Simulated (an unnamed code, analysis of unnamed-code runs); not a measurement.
# CsCaF3 (Pm-3m), nudged elastic band: Na_i hop between interstitial places (q = +1)

How high is the barrier when Na changes place in CsCaF3 (Pm-3m)? The case: Na_i hop between interstitial places, charge +1, in a cell of 40 host atoms with 1 Na put in.

Method: plane-wave PAW DFT, PBEsol; nudged elastic band between two relaxed defect structures at fixed charge in a uniform background, in the unnamed code.

### 1. Starting point

The cell holds 41 atoms: 8 Cs, 8 Ca, 24 F and 1 Na. Cell: a = 8.987 Å, b = 8.987 Å, c = 8.987 Å, α = 90.0°, β = 90.0°, γ = 90.0°. It derives from CsCaF3 (space group Pm-3m). Nearest the centre at fractional (1.000, 0.125, 0.125): Cs1 at 1.59 Å, F3 at 1.59 Å, Na41 at 1.59 Å, Ca2 at 2.75 Å, F5 at 2.75 Å, F4 at 2.75 Å, Ca22 at 2.75 Å, F25 at 2.75 Å. The cell carries charge +1.

The cell's shortest repeat is 9.0 Å.

### 2. Relaxation of the start point, charge +1

A barrier is counted from a minimum, so both ends are relaxed first. Small random displacements break the symmetry of the ideal sites, so that the defect can distort if it gains by it. The charge of +1 is set by the electron count, and a uniform background keeps the cell neutral.

qp1.start/input.yaml reads:

```yaml
crystal:
  lattice:
    - [8.98746522, 0.0, 0.0]
    - [0.0, 8.98746522, 0.0]
    - [0.0, 0.0, 8.98746522]
  atoms:
    - { symbol: Cs, position: [0.0, 0.0, 0.0] }
    - { symbol: Ca, position: [0.25, 0.25, 0.25] }
    - { symbol: F, position: [0.0, 0.25, 0.25] }
    - { symbol: F, position: [0.25, 0.0, 0.25] }
    - { symbol: F, position: [0.25, 0.25, 0.0] }
    - { symbol: Cs, position: [0.0, 0.0, 0.5] }
    - { symbol: Ca, position: [0.25, 0.25, 0.75] }
    - { symbol: F, position: [0.0, 0.25, 0.75] }
    - { symbol: F, position: [0.25, 0.0, 0.75] }
    - { symbol: F, position: [0.25, 0.25, 0.5] }
    - { symbol: Cs, position: [0.0, 0.5, 0.0] }
    - { symbol: Ca, position: [0.25, 0.75, 0.25] }
    - { symbol: F, position: [0.0, 0.75, 0.25] }
    - { symbol: F, position: [0.25, 0.5, 0.25] }
    - { symbol: F, position: [0.25, 0.75, 0.0] }
    - { symbol: Cs, position: [0.0, 0.5, 0.5] }
    - { symbol: Ca, position: [0.25, 0.75, 0.75] }
    - { symbol: F, position: [0.0, 0.75, 0.75] }
    - { symbol: F, position: [0.25, 0.5, 0.75] }
    - { symbol: F, position: [0.25, 0.75, 0.5] }
    - { symbol: Cs, position: [0.5, 0.0, 0.0] }
    - { symbol: Ca, position: [0.75, 0.25, 0.25] }
    - { symbol: F, position: [0.5, 0.25, 0.25] }
    - { symbol: F, position: [0.75, 0.0, 0.25] }
    - { symbol: F, position: [0.75, 0.25, 0.0] }
    - { symbol: Cs, position: [0.5, 0.0, 0.5] }
    - { symbol: Ca, position: [0.75, 0.25, 0.75] }
    - { symbol: F, position: [0.5, 0.25, 0.75] }
    - { symbol: F, position: [0.75, 0.0, 0.75] }
    - { symbol: F, position: [0.75, 0.25, 0.5] }
    - { symbol: Cs, position: [0.5, 0.5, 0.0] }
    - { symbol: Ca, position: [0.75, 0.75, 0.25] }
    - { symbol: F, position: [0.5, 0.75, 0.25] }
    - { symbol: F, position: [0.75, 0.5, 0.25] }
    - { symbol: F, position: [0.75, 0.75, 0.0] }
    - { symbol: Cs, position: [0.5, 0.5, 0.5] }
    - { symbol: Ca, position: [0.75, 0.75, 0.75] }
    - { symbol: F, position: [0.5, 0.75, 0.75] }
    - { symbol: F, position: [0.75, 0.5, 0.75] }
    - { symbol: F, position: [0.75, 0.75, 0.5] }
    - { symbol: Na, position: [0.0, 0.0, 0.25] }
total_charge: 1
basis:
  ecutwfc: 420
  xc_grid: 2
hamiltonian:
  xc: pbesol
kpoints:
  mp_grid: { grid: [1, 1, 1] }
scf:
  occupations: { method: fixed }
  max_iter: 80
output:
  forces: true
relax:
  f_tol: 0.02
  max_steps: 70
  random_displacement: { amplitude: 0.03, seed: 7482 }
```

Run with:

```
$ dft run input.yaml --threads 4 --pin off --max-ram 7536MiB --backend cpu --events-out ev --progress --plain --runs-dir out
```

Numbers of over 12 decimals in the logs are rounded to 6 here.

Output:

```text
[... repeated set-up lines and file paths are left out, and long positions are rounded to six places ...]
The last accepted step is kept in <dir> (removed where the run ends without a failure and the disk answers)
Engine: dft, aarch64-unknown-linux-gnu
Pseudopotentials: kind: paw
Pseudopotential: Cs, paw, valence charge 9, recommended cutoff 420 eV (normal), Cs.paw
Pseudopotential: Ca, paw, valence charge 10, recommended cutoff 420 eV (normal), Ca.paw
Pseudopotential: F, paw, valence charge 7, recommended cutoff 420 eV (normal), F.paw
Pseudopotential: Na, paw, valence charge 9, recommended cutoff 420 eV (normal), Na.paw
Functional definition: PBEsol
  exchange = pbesol_x
  correlation = pbesol_c
Crystal: 41 atoms, lattice volume = 725.958 Å³
Basis set: ecut = 420 eV, 14147 PW (Γ), exchange–correlation on 128×128×128 points (8 copies of the dense FFT grid, shifted against one another)
Bands: 205, of which v1, the nominal top of the filled ones, is band 164 counted from 1 (163 counted from 0)
Symmetry: 1 space group operations
k-points: 1
Non-local potential: Cs, projectors of the file, l = 0: 3, l = 1: 2, l = 2: 2, l = 3: 2
Non-local potential: Ca, projectors of the file, l = 0: 3, l = 1: 2, l = 2: 2
Non-local potential: F, projectors of the file, l = 0: 2, l = 1: 2, l = 2: 1
Non-local potential: Na, projectors of the file, l = 0: 3, l = 1: 2, l = 2: 1
PAW form: soft (Blöchl's): semilocal exchange-correlation on the pseudo side does not see the compensation charge
PAW frozen core: Cs, regenerated for the run's functional, and the local potential with it (the file was generated under x = pbe(κ = 0.804, μ = 0.219515), c = pbe(β = 0.066725))
PAW frozen core: Ca, regenerated for the run's functional, and the local potential with it (the file was generated under x = pbe(κ = 0.804, μ = 0.219515), c = pbe(β = 0.066725))
PAW frozen core: F, regenerated for the run's functional, and the local potential with it (the file was generated under x = pbe(κ = 0.804, μ = 0.219515), c = pbe(β = 0.066725))
PAW frozen core: Na, regenerated for the run's functional, and the local potential with it (the file was generated under x = pbe(κ = 0.804, μ = 0.219515), c = pbe(β = 0.066725))
PAW one-centre angular grid: Cs, 194 points (default); XC on 64 Gauss nodes
PAW one-centre angular grid: Ca, 110 points (default); XC on 64 Gauss nodes
PAW one-centre angular grid: F, 110 points (default); XC on 64 Gauss nodes
PAW one-centre angular grid: Na, 110 points (default); XC on 64 Gauss nodes
Initial density: superposition of atomic densities (neutral atoms scaled as one to the charged cell's electrons: chi_scale 0, normalization atom), corrected by the library's trained network
Initial wavefunctions: pseudopotential atomic-orbital guess
Functional: x = pbesol(κ = 0.804, μ = 0.123457), c = pbesol(β = 0.046)
SCF iter   1: F=—  HF=-79803.605319 eV  |F-HF|=—  |Δ(HF+E_count)|=         —  Δρ=2.32e-2  dr2=1.19e1  ethr=1.77e-3  ⟨swp⟩=5.0  Hψ=610  notcnv=0  defer=38
preconditioner: auto → Resta (q_TF=auto, 2.390 Å⁻¹)  ε∞=2.9  [insulator: Δε(μ)=6.803 eV  Ē_g=17.473 eV  n_scr=170 (ndim 8)  ℏωp=24.3 eV  f_vac=0.033  ε∞_Penn≈2.9]
SCF iter   2: F=—  HF=-79799.964838 eV  |F-HF|=—  |Δ(HF+E_count)|=    3.64e0  Δρ=1.19e-2  dr2=3.59e0  ethr=1.77e-3  ⟨swp⟩=3.0  Hψ=363  notcnv=0  defer=38
SCF iter   3: F=—  HF=-79798.428117 eV  |F-HF|=—  |Δ(HF+E_count)|=    1.54e0  Δρ=6.45e-3  dr2=2.80e-1  ethr=1.09e-3  ⟨swp⟩=4.0  Hψ=395  notcnv=0  defer=39
SCF iter   4: F=—  HF=-79798.359842 eV  |F-HF|=—  |Δ(HF+E_count)|=   6.83e-2  Δρ=3.70e-3  dr2=6.67e-2  ethr=8.54e-5  ⟨swp⟩=4.0  Hψ=394  notcnv=0  defer=39
SCF iter   5: F=—  HF=-79798.345423 eV  |F-HF|=—  |Δ(HF+E_count)|=   1.44e-2  Δρ=7.05e-4  dr2=3.28e-3  ethr=2.03e-5  ⟨swp⟩=6.0  Hψ=330  notcnv=0  defer=39
SCF iter   6: F=—  HF=-79798.341816 eV  |F-HF|=—  |Δ(HF+E_count)|=   3.61e-3  Δρ=2.14e-4  dr2=2.99e-4  ethr=1.00e-6  ⟨swp⟩=3.0  Hψ=372  notcnv=0  defer=39
SCF iter   7: F=—  HF=-79798.341989 eV  |F-HF|=—  |Δ(HF+E_count)|=   1.73e-4  Δρ=1.19e-4  dr2=6.62e-5  ethr=9.13e-8  ⟨swp⟩=2.0  Hψ=333  notcnv=0  defer=39
SCF iter   8: F=-79798.341998 eV  HF=-79798.341998 eV  |F-HF|=8.98e-7  |Δ(HF+E_count)|=   8.12e-6  Δρ=3.90e-5  dr2=8.66e-6  ethr=3.05e-9  ⟨swp⟩=2.0  Hψ=694  notcnv=0
SCF 1 converged in 8 iterations: F = -79798.341998 eV  dr2 = 8.66e-6
  greatest PAW one-centre occupation: 1.006 electrons in one spin orbital (limit 2), on the Na atom at site 40 (counted from 0), in its partial waves of l = 1
relax step   1: F+E_penalty+E_count = -79798.34199842 eV  Δ(F+E_penalty+E_count) = +0.000e0 eV  max|allowed force component| = 6.237e0 eV/Å  Δτ_max = 0.0000 Å  (8 SCF iters, dr2 threshold 1.00e-5 eV, accepted)
[... the SCF cycles and remarks between the steps are left out from here to the last step ...]
relax step   2: F+E_penalty+E_count = -79800.30085589 eV  Δ(F+E_penalty+E_count) = -1.959e0 eV  max|allowed force component| = 2.876e0 eV/Å  Δτ_max = 0.1950 Å  (6 SCF iters, dr2 threshold 1.00e-4 eV, accepted)
relax step   3: F+E_penalty+E_count = -79801.10090702 eV  Δ(F+E_penalty+E_count) = -8.001e-1 eV  max|allowed force component| = 7.984e-1 eV/Å  Δτ_max = 0.1949 Å  (6 SCF iters, dr2 threshold 1.00e-4 eV, accepted)
relax step   4: F+E_penalty+E_count = -79801.21142330 eV  Δ(F+E_penalty+E_count) = -1.105e-1 eV  max|allowed force component| = 1.535e-1 eV/Å  Δτ_max = 0.1303 Å  (6 SCF iters, dr2 threshold 4.91e-5 eV, accepted)
relax step   5: F+E_penalty+E_count = -79801.22189936 eV  Δ(F+E_penalty+E_count) = -1.048e-2 eV  max|allowed force component| = 2.374e-2 eV/Å  Δτ_max = 0.0316 Å  (6 SCF iters, dr2 threshold 1.47e-6 eV, accepted)
SCF iter   1: F=—  HF=-79801.226033 eV  |F-HF|=—  |Δ(HF+E_count)|=         —  Δρ=5.98e-4  dr2=1.25e-3  ethr=4.05e-6  ⟨swp⟩=4.0  Hψ=384  notcnv=0  defer=39
SCF iter   2: F=—  HF=-79801.225631 eV  |F-HF|=—  |Δ(HF+E_count)|=   4.02e-4  Δρ=2.78e-4  dr2=2.47e-4  ethr=3.82e-7  ⟨swp⟩=2.0  Hψ=282  notcnv=0  defer=38
SCF iter   3: F=—  HF=-79801.225576 eV  |F-HF|=—  |Δ(HF+E_count)|=   5.48e-5  Δρ=4.05e-5  dr2=4.83e-6  ethr=7.52e-8  ⟨swp⟩=2.0  Hψ=328  notcnv=0  defer=32
SCF iter   4: F=—  HF=-79801.222309 eV  |F-HF|=—  |Δ(HF+E_count)|=   3.27e-3  Δρ=2.91e-5  dr2=3.44e-6  ethr=1.47e-9  ⟨swp⟩=2.0  Hψ=337  notcnv=0  defer=32
SCF iter   5: F=—  HF=-79801.222308 eV  |F-HF|=—  |Δ(HF+E_count)|=   3.31e-7  Δρ=7.83e-6  dr2=2.27e-7  ethr=1.05e-9  ⟨swp⟩=2.0  Hψ=328  notcnv=0  defer=32
SCF iter   6: F=-79801.222309 eV  HF=-79801.222309 eV  |F-HF|=2.52e-8  |Δ(HF+E_count)|=   2.16e-7  Δρ=2.96e-6  dr2=4.23e-8  ethr=3.05e-11  ⟨swp⟩=4.0  Hψ=638  notcnv=0
SCF 6 converged in 6 iterations: F = -79801.222309 eV  dr2 = 4.23e-8
relax step   6: F+E_penalty+E_count = -79801.22230868 eV  Δ(F+E_penalty+E_count) = -4.093e-4 eV  max|allowed force component| = 1.325e-3 eV/Å  Δτ_max = 0.0091 Å  (6 SCF iters, accepted)
SCF converged after 6 iterations
Free energy (F): -79801.222309 eV
Harris-Foulkes:  -79801.222309 eV  (|F-HF|=2.52e-8)
Internal energy: -79801.222309 eV  (E = F + TS)
E sigma→0 (E₀):  -79801.222309 eV
Fermi energy:    2.952578 eV
--- Per-component energies (eV) ---
  E_band       = -2103.568046
  E_kinetic    = 8458.443885
  E_local      = -24164.186057  (includes V_loc(G=0)·N_el)
  E_nonlocal   = 2651.460804
  E_hartree    = 9070.825987
  E_xc         = -4414.155249
  E_vxc        = -4882.276676  (∫ρ·V_xc dr)
  E_paw        = -51462.251125  (= ΣΔE_a)
  E_vpaw       = -2308.709324  (= ΣTr[D̂ρ^β])
  E_aug_tail   = 0.048818  (compensation charges beyond the density's cutoff)
  E_ewald      = -19944.586324
  E_core_change = 3.176952  (= ΣΔE_core)
  E_smearing   = -0.000000  (= −TS)
  E_closure    = 0.000000  (closes the sum)
  E_deformation_potential = 14.934831  (in the stress; not in F)
  Σ components = -79801.222309   (vs F -79801.222309, Δ=0.00e0)
--- Forces (eV/Å), atoms counted from 1 ---
  atom   1  Cs     0.00010494    -0.00024394     0.00058518
  atom   2  Ca    -0.00083610    -0.00077033     0.00000656
  atom   3  F      0.00005870     0.00132583     0.00011077
  atom   4  F      0.00096736     0.00003269    -0.00029368
  atom   5  F      0.00051355     0.00041629    -0.00086838
  [... 7 atoms left out ...]
  atom  13  F     -0.00008827    -0.00080780     0.00042361
  [... 8 atoms left out ...]
  atom  22  Ca     0.00079954    -0.00067472     0.00007975
  [... 1 atom left out ...]
  atom  24  F     -0.00124100    -0.00000670     0.00010598
  atom  25  F     -0.00010262     0.00017980    -0.00082801
  [... 15 atoms left out ...]
  atom  41  Na    -0.00018494     0.00055038    -0.00003956
  max |Σ_I F_I| component: 3.39e-5 eV/Å
--- Relaxed structure (6 steps of the walk, 6 accepted, 0 SCFs on fresh bases) ---
  F+E_penalty+E_count = -79801.22230868 eV   max|allowed force component| = 1.325e-3 eV/Å
  atoms:
    - { symbol: Cs, position: [-0.000250, -0.000230, -0.053324] }
    - { symbol: Ca, position: [0.253491, 0.253270, 0.249970] }
    - { symbol: F, position: [-0.000186, 0.238050, 0.249938] }
    - { symbol: F, position: [0.238448, -0.000424, 0.250065] }
    - { symbol: F, position: [0.245929, 0.245760, -6.231396319055544e-6] }
    [... 7 atoms left out ...]
    - { symbol: F, position: [-0.000168, 0.760872, 0.249806] }
    [... 8 atoms left out ...]
    - { symbol: Ca, position: [0.746137, 0.253260, 0.249955] }
    [... 1 atom left out ...]
    - { symbol: F, position: [0.761293, -0.000421, 0.249904] }
    - { symbol: F, position: [0.753587, 0.245875, -2.8309956805786747e-5] }
    [... 15 atoms left out ...]
    - { symbol: Na, position: [-0.000120, -0.000567, 0.250001] }
```

Run time: 19 s. Hardware: 4 threads of Arm Neoverse V1, shared host; peak memory 0.78 GiB; 67 s of CPU time.

Relaxation path:

```tsv
step	energy less that of the first step (eV)	largest force component (eV/Å)
1	0.0000	6.2370
2	-1.9589	2.8760
3	-2.7589	0.7984
4	-2.8694	0.1535
5	-2.8799	0.0237
6	-2.8803	0.0013
```

The atoms that moved most (Å, from the sites as typed, ahead of the random displacement, the mean shift of all atoms taken out):

```tsv
atom	dx	dy	dz	length
Cs6	0.000	0.001	0.480	0.480
Cs1	0.000	0.001	-0.479	0.479
F3	0.000	-0.104	0.000	0.104
F24	0.103	-0.001	-0.001	0.103
F4	-0.102	-0.001	0.001	0.102
F13	0.000	0.101	-0.001	0.101
Ca27	-0.037	0.037	0.000	0.053
Ca7	0.037	0.037	0.000	0.052
```

Neighbours of Na41 at the end:

```tsv
atom	distance (Å)
F13	2.144
F4	2.144
F24	2.144
F3	2.145
Cs6	2.726
Cs1	2.726
Ca12	3.223
Ca32	3.224
Ca2	3.225
Ca22	3.226
```

This step gave:

```
free energy                                                                                       : -79801.2223 eV
largest move from the ideal geometry of this structure, a common shift of the far atoms taken out : 0.4796 Å
```

The relaxation gained 2.880 eV and ended with a largest force component of 0.0013 eV/Å.

### 3. Relaxation of the end point, charge +1

The end point is relaxed in the same cell and settings, so that the two energies compare.

qp1.end/input.yaml reads:

```yaml
crystal:
  lattice:
    - [8.98746522, 0.0, 0.0]
    - [0.0, 8.98746522, 0.0]
    - [0.0, 0.0, 8.98746522]
  atoms:
    - { symbol: Cs, position: [0.0, 0.0, 0.0] }
    - { symbol: Ca, position: [0.25, 0.25, 0.25] }
    - { symbol: F, position: [0.0, 0.25, 0.25] }
    - { symbol: F, position: [0.25, 0.0, 0.25] }
    - { symbol: F, position: [0.25, 0.25, 0.0] }
    - { symbol: Cs, position: [0.0, 0.0, 0.5] }
[... 1 atom line left out ...]
    - { symbol: F, position: [0.0, 0.25, 0.75] }
[... 2 atom lines left out ...]
    - { symbol: Cs, position: [0.0, 0.5, 0.0] }
[... 10 atom lines left out ...]
    - { symbol: Ca, position: [0.75, 0.25, 0.25] }
[... 1 atom line left out ...]
    - { symbol: F, position: [0.75, 0.0, 0.25] }
    - { symbol: F, position: [0.75, 0.25, 0.0] }
[... 15 atom lines left out ...]
    - { symbol: Na, position: [0.0, 0.25, 0.0] }
total_charge: 1
basis:
  ecutwfc: 420
  xc_grid: 2
hamiltonian:
  xc: pbesol
kpoints:
  mp_grid: { grid: [1, 1, 1] }
scf:
  occupations: { method: fixed }
  max_iter: 80
output:
  forces: true
relax:
  f_tol: 0.02
  max_steps: 70
  random_displacement: { amplitude: 0.03, seed: 7482 }
```

Output:

```text
[...]
Crystal: 41 atoms, lattice volume = 725.958 Å³
Basis set: ecut = 420 eV, 14147 PW (Γ), exchange–correlation on 128×128×128 points (8 copies of the dense FFT grid, shifted against one another)
Bands: 205, of which v1, the nominal top of the filled ones, is band 164 counted from 1 (163 counted from 0)
Symmetry: 1 space group operations
k-points: 1
[...]
SCF iter   1: F=—  HF=-79802.890643 eV  |F-HF|=—  |Δ(HF+E_count)|=         —  Δρ=2.12e-2  dr2=9.81e0  ethr=1.77e-3  ⟨swp⟩=5.0  Hψ=615  notcnv=0  defer=37
[...]
SCF iter   8: F=-79798.552151 eV  HF=-79798.552149 eV  |F-HF|=1.22e-6  |Δ(HF+E_count)|=   5.99e-6  Δρ=3.32e-5  dr2=6.41e-6  ethr=3.05e-9  ⟨swp⟩=2.0  Hψ=694  notcnv=0
SCF 1 converged in 8 iterations: F = -79798.552151 eV  dr2 = 6.41e-6
[...]
atom  24  F     -0.00153557     0.00256650     0.00127332
  atom  25  F      0.00679877    -0.00153992    -0.00062234
  [... 15 atoms left out ...]
  atom  41  Na     0.00090819    -0.01258527     0.00180402
  max |Σ_I F_I| component: 8.25e-5 eV/Å
--- Relaxed structure (6 steps of the walk, 6 accepted, 0 SCFs on fresh bases) ---
  F+E_penalty+E_count = -79801.22214581 eV   max|allowed force component| = 1.259e-2 eV/Å
  atoms:
    - { symbol: Cs, position: [0.000110, -0.054133, 0.000394] }
    - { symbol: Ca, position: [0.253333, 0.249654, 0.253510] }
    - { symbol: F, position: [-0.000337, 0.250189, 0.238137] }
    - { symbol: F, position: [0.245626, -0.000396, 0.246210] }
    - { symbol: F, position: [0.238129, 0.249779, -0.000185] }
    [... 7 atoms left out ...]
    - { symbol: F, position: [-8.462235872005289e-5, 0.749174, 0.252486] }
    [... 8 atoms left out ...]
    - { symbol: Ca, position: [0.746004, 0.249685, 0.253553] }
    [... 1 atom left out ...]
    - { symbol: F, position: [0.754152, -0.000327, 0.245763] }
    - { symbol: F, position: [0.760633, 0.250278, -0.000193] }
    [... 15 atoms left out ...]
    - { symbol: Na, position: [-0.000682, 0.249245, -0.000661] }
[key lines of the parts left out:]
SCF converged after 4 iterations
Free energy (F): -79801.222146 eV
Fermi energy:    2.952950 eV
```

The job ended after 18 s (4 threads; peak memory 0.77 GiB).

The steps of the relaxation:

```tsv
step	energy less that of the first step (eV)	largest force component (eV/Å)
1	0.0000	5.8751
2	-1.8863	2.5542
3	-2.5899	0.5506
4	-2.6611	0.1165
5	-2.6700	0.0124
6	-2.6700	0.0126
```

The atoms that moved most (Å, from the sites as typed, ahead of the random displacement, the mean shift of all atoms taken out):

```tsv
atom	dx	dy	dz	length
Cs1	0.003	-0.483	0.004	0.483
Cs11	0.003	0.474	0.002	0.474
F3	-0.001	0.005	-0.106	0.106
F5	-0.105	0.001	-0.001	0.105
F25	0.097	0.006	-0.001	0.098
F8	-0.001	0.003	0.096	0.096
F24	0.039	0.000	-0.038	0.054
F29	0.037	0.001	0.040	0.054
```

Neighbours of Na41 at the end:

```tsv
atom	distance (Å)
F8	2.145
F25	2.145
F3	2.146
F5	2.146
Cs11	2.724
Cs1	2.727
Ca27	3.220
Ca7	3.224
Ca22	3.225
Ca2	3.230
```

Numbers from this step:

| Property | Result |
| --- | --- |
| free energy | -79801.2221 eV |
| largest move from the ideal geometry of this structure, a common shift of the far atoms taken out | 0.4847 Å |

The relaxation gained 2.670 eV and ended with a largest force component of 0.013 eV/Å. The end lies within 1 meV of the start.

(Continued in part 2 of 3.)

[Logs are printed without paths, hosts, clocks, repeated set-up lines and the standing remarks that a program may print on its own settings, such as how far it seeks lower states.]

[Hosts, paths, dates, database ids (printed as entryN), source tags and the programs' standing remarks are cut or masked in the printed files.]
